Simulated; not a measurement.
# Bands by layer and vacuum level of the (110) face of rock-salt TaC (16-atom slab)

How far below the vacuum do the levels of the (110) face of rock-salt TaC (16-atom slab) lie, and where along the normal do they sit?

Method: DFT, PBE, plane-wave PAW, default files, scalar-relativistic, in the first sound run; inputs show where later runs differ.

Most raw output is cut from this account.

The database entry behind the starting cell differs from later determinations by our own check (0.1 to 0.3 % short, probably kX units), so it need not match the best structure at ambient conditions.

**1. Starting point**

The structure is cubic, space group Fm-3m (No. 225). Conventional cell: a = 4.446 Å, b = 4.446 Å, c = 4.446 Å, α = 90.00°, β = 90.00°, γ = 90.00°. Nearest to Ta lie 6 C at 2.22 Å. Nearest to C lie 6 Ta at 2.22 Å. Farther neighbours are not listed.

Coordinates:

```cif
data_structure
_symmetry_space_group_name_H-M 'Fm-3m'
_symmetry_Int_Tables_number 225
_cell_length_a 4.4460
_cell_length_b 4.4460
_cell_length_c 4.4460
_cell_angle_alpha 90.000
_cell_angle_beta 90.000
_cell_angle_gamma 90.000
_cell_volume 87.88
loop_
_atom_site_label
_atom_site_type_symbol
_atom_site_symmetry_multiplicity
_atom_site_Wyckoff_symbol
_atom_site_fract_x
_atom_site_fract_y
_atom_site_fract_z
_atom_site_occupancy
Ta1 Ta 4 a 0.00000 0.00000 0.00000 1
C1 C 4 b 0.50000 0.00000 0.00000 1
```

**2. The crystal that the slab is cut from**

The crystal itself, as given and without relaxation, is the reference for what the surface changes.

Contents of input.yaml:

```yaml
crystal:
  lattice:
    - [0.0, 2.223, 2.223]
    - [2.223, 0.0, 2.223]
    - [2.223, 2.223, 0.0]
  atoms:
    - { symbol: Ta, position: [0.0, 0.0, 0.0] }
    - { symbol: C, position: [0.5, 0.5, 0.5] }
kpoints:
  mp_grid: { grid: [16, 16, 16] }
scf:
  occupations: { method: fermi_dirac, width: 0.05 }
  n_extra_bands: 12
hamiltonian:
  xc: pbe
  pseudopotentials: { kind: paw }
output:
  forces: true
  stress: true
  dos:
    projected: true
    de: 0.05
    e_range: [-30, 12]
    nscf_kmesh: { grid: [22, 22, 22] }
```

Launch:

```bash
$ dft run input.yaml --threads 4 --pin off --max-ram 14336MiB --backend cpu --events-out ev --progress --plain --runs-dir out
```

Run time: 3 s. Hardware: 4 threads of Arm Neoverse V1, shared host; peak memory 0.34 GiB; 9.5 s of CPU time.

Numbers from this step:

- free energy: -10184.3826 eV
- energy at zero smearing: -10184.3810 eV
- smearing term TS: 0.003039 eV
- Fermi energy: 20.14 eV
- symmetry operations: 48
- pressure: 6.698 GPa
- zero of energy: Fermi level
- share of occupied states in no projected shell: 0.006 of the occupied states in the window
- DOS at the Fermi level: 0.6199 states/eV/cell

The DOS has structure finer than the step of the table below, so its rows give means over 2 eV, whole bins alone (the curve runs from -16.3 to 12.0 eV). Peaks (eV: height): total -5.0: 5.78, 4.1: 3.08, 7.7: 1.45, 10.0: 1.39; Ta 5d -11.8: 0.414, -5.0: 2.49, 3.2: 1.47, 4.1: 2.59; C 2p -5.0: 2.97; C 2s -11.8: 0.717, 7.7: 0.296; Ta 6s -12.6: 0.140, 3.5: 0.0825, 7.0: 0.179, 10.5: 0.213.

* holds the states left over by the projection beside any projected weight of its own. Table of DOS by E, zero at the Fermi level; means over each step; values in states/eV/cell:

```tsv
E (eV)	total	Ta 5d	C 2p	C 2s	Ta 6s	Ta 6p*
-14	0.119	0.00346	0.00406	0.0496	0.0587	0.00289
-12	0.830	0.233	0.0170	0.467	0.0880	0.0246
-10	0.0508	0.00652	7.8e-4	0.0394	0.00170	0.00242
-8	0.297	0.113	0.133	0.0127	0.0351	0.00391
-6	1.09	0.430	0.551	0.0272	0.0497	0.0281
-4	1.46	0.698	0.709	0.0140	0.00509	0.0349
-2	0.370	0.167	0.189	0.00345	0.00144	0.00926
0	0.636	0.444	0.159	0.0119	0.00807	0.0131
2	1.21	0.953	0.187	0.0227	0.0208	0.0240
4	1.41	1.06	0.254	0.0310	0.0441	0.0227
6	0.711	0.316	0.148	0.0982	0.0662	0.0828
8	0.929	0.287	0.182	0.144	0.113	0.204
10	0.777	0.155	0.184	0.0270	0.170	0.241
```

Recipe: projected DOS times atomic cross section and asymmetry factor (unpolarised light, 90° from the beam), occupied states only, Fermi edge at 300 K, a Lorentzian width of 0.05 eV growing by 0 eV per eV of binding energy, and a resolution of 0.6 eV. The files freeze Ta 4f, so the spectra stop above those lines. Curves are cut 10 eV under the photon energy, above any shell that the free atom's threshold puts out of reach, or at the lower edge of the window: 11.2 eV at 21.2 eV, 16.4 eV at 100 eV, 16.4 eV at 1486.7 eV and 16.4 eV at 5950 eV. Matrix elements of the solid and inelastic losses aren't modelled, nor non-dipole terms, which matter above 3 keV.

How the area divides among the shells (%):

```tsv
shell	21.2 eV	100 eV	1486.7 eV	5950 eV
Ta 6s	0.0	0.6	2.4	6.7
Ta 5d	59.7	31.2	88.2	87.9
C 2s	0.7	32.8	8.5	4.3
C 2p	39.4	35.4	0.5	0.1
```

Cross sections used, in Mb an electron:

```tsv
shell	21.2 eV	100 eV	1486.7 eV	5950 eV
Ta 6s	0.025	0.0085	2.3e-4	2.0e-5
Ta 5d	5.2	0.059	0.0012	4.0e-5
C 2s	0.58	0.18	3.1e-4	5.1e-6
C 2p	2.7	0.079	9.8e-6	4.0e-8
```

At this lattice the functional leaves a pressure of 6.7 GPa, which widens the bands against the functional's own equilibrium. At the Fermi level the DOS is 0.62 states/eV a cell, and on the broadened curves Ta 5d holds 70 % of the total there.

**3. Relaxation**

System of this step: TaC. The cell holds 16 atoms: 8 Ta and 8 C. Its edges and angles: a = 4.446 Å, b = 3.144 Å, c = 25.003 Å, α = 90.0°, β = 90.0°, γ = 90.0°. It derives from TaC. How the cell was made: stoichiometric; both faces alike. Regions: L1, 2 atoms (1 C and 1 Ta); L2, 2 atoms (1 Ta and 1 C); L3, 2 atoms (1 Ta and 1 C); mid, 4 atoms (2 C and 2 Ta); rest, 6 atoms (3 C and 3 Ta). Vacuum lies along c.

The cut or typed positions aren't at rest, and spectra shift with geometry, so the relaxation comes first. 4 atoms are held to stand for the bulk.

Contents of input.yaml:

```yaml
crystal:
  lattice:
    - [4.446, 0.0, 0.0]
    - [0.0, 3.1437967492, 0.0]
    - [0.0, 0.0, 25.003288622]
  atoms:
    - { symbol: Ta, position: [1.0, 0.0, 0.720036828] }
    - { symbol: C, position: [0.5, 0.0, 0.720036828] }
    - { symbol: C, position: [1.0, 0.5, 0.657169163] }
    - { symbol: Ta, position: [0.5, 0.5, 0.657169163] }
    - { symbol: C, position: [0.5, 0.0, 0.594301498] }
    - { symbol: Ta, position: [1.0, 0.0, 0.594301498] }
    - { symbol: C, position: [1.0, 0.5, 0.531433833] }
    - { symbol: Ta, position: [0.5, 0.5, 0.531433833] }
    - { symbol: C, position: [0.5, 0.0, 0.468566167] }
    - { symbol: Ta, position: [1.0, 0.0, 0.468566167] }
    - { symbol: C, position: [1.0, 0.5, 0.405698502] }
    - { symbol: Ta, position: [0.5, 0.5, 0.405698502] }
    - { symbol: C, position: [0.5, 0.0, 0.342830837] }
    - { symbol: Ta, position: [1.0, 0.0, 0.342830837] }
    - { symbol: C, position: [1.0, 0.5, 0.279963172] }
    - { symbol: Ta, position: [0.5, 0.5, 0.279963172] }
kpoints:
  mp_grid: { grid: [8, 10, 1] }
scf:
  occupations: { method: fermi_dirac, width: 0.05 }
  n_extra_bands: 13
hamiltonian:
  xc: pbe
  pseudopotentials: { kind: paw }
output:
  forces: true
  write_potential: true
  volumetric_format: []
relax:
  f_tol: 0.03
  max_steps: 45
  constraints: [{ sites: [6, 7, 8, 9] }]
```

Wall time 81 s (4 threads); peak memory 1.3 GiB.

The steps of the relaxation:

```tsv
step	energy less that of the first step (eV)	largest force component (eV/Å)
1	0.0000	2.5837
2	-0.5700	0.9443
3	-0.6634	0.2550
4	-0.6767	0.1751
5	-0.6795	0.0469
6	-0.6797	0.0066
```

The run keeps the 8 symmetry operations that it works with, so distortions that break them were not tested.

The atoms that moved most (Å):

```tsv
atom	dx	dy	dz	length
Ta1	0.000	0.000	-0.140	0.140
Ta16	0.000	0.000	0.140	0.140
Ta4	0.000	0.000	0.126	0.126
Ta14	0.000	0.000	-0.126	0.126
C15	0.000	0.000	-0.057	0.057
C2	0.000	0.000	0.057	0.057
C13	0.000	0.000	-0.050	0.050
C3	0.000	0.000	0.050	0.050
```

The relaxed structure:

```cif
data_structure
_symmetry_space_group_name_H-M 'P 1'
_symmetry_Int_Tables_number 1
_cell_length_a 4.4460
_cell_length_b 3.1438
_cell_length_c 25.0033
_cell_angle_alpha 90.000
_cell_angle_beta 90.000
_cell_angle_gamma 90.000
_cell_volume 349.48
loop_
_atom_site_label
_atom_site_type_symbol
_atom_site_fract_x
_atom_site_fract_y
_atom_site_fract_z
_atom_site_occupancy
Ta1 Ta 0.00000 0.00000 0.71445 1
C2 C 0.50000 0.00000 0.72231 1
C3 C 0.00000 0.50000 0.65915 1
Ta4 Ta 0.50000 0.50000 0.66220 1
C5 C 0.50000 0.00000 0.59466 1
Ta6 Ta 0.00000 0.00000 0.59458 1
C7 C 0.00000 0.50000 0.53143 1
Ta8 Ta 0.50000 0.50000 0.53143 1
C9 C 0.50000 0.00000 0.46857 1
Ta10 Ta 0.00000 0.00000 0.46857 1
C11 C 0.00000 0.50000 0.40534 1
Ta12 Ta 0.50000 0.50000 0.40542 1
C13 C 0.50000 0.00000 0.34085 1
Ta14 Ta 0.00000 0.00000 0.33780 1
C15 C 0.00000 0.50000 0.27769 1
Ta16 Ta 0.50000 0.50000 0.28555 1
```

Numbers from this step:

- free energy: -81469.3562 eV
- energy at zero smearing: -81469.3293 eV
- smearing term TS: 0.05387 eV
- Fermi energy: 8.019 eV
- symmetry operations: 8
- work function, upper face: 4.075 eV
- work function, lower face: 4.075 eV

The relaxation ends 42 meV an atom lower, with a largest force component of 0.0066 eV/Å on the free atoms.

[end of part 1 of 3]

[Logs are printed without paths, hosts, clocks, repeated set-up lines and the standing remarks that a program may print on its own settings, such as how far it seeks lower states.]

[Hosts, paths, dates, database ids (printed as entryN), source tags and the programs' standing remarks are cut or masked in the printed files.]

[Maps of the electrostatic potential energy from the program leave out the sawtooth potential of an applied field or a dipole correction, so their vacuum need not be flat; work functions include it.]
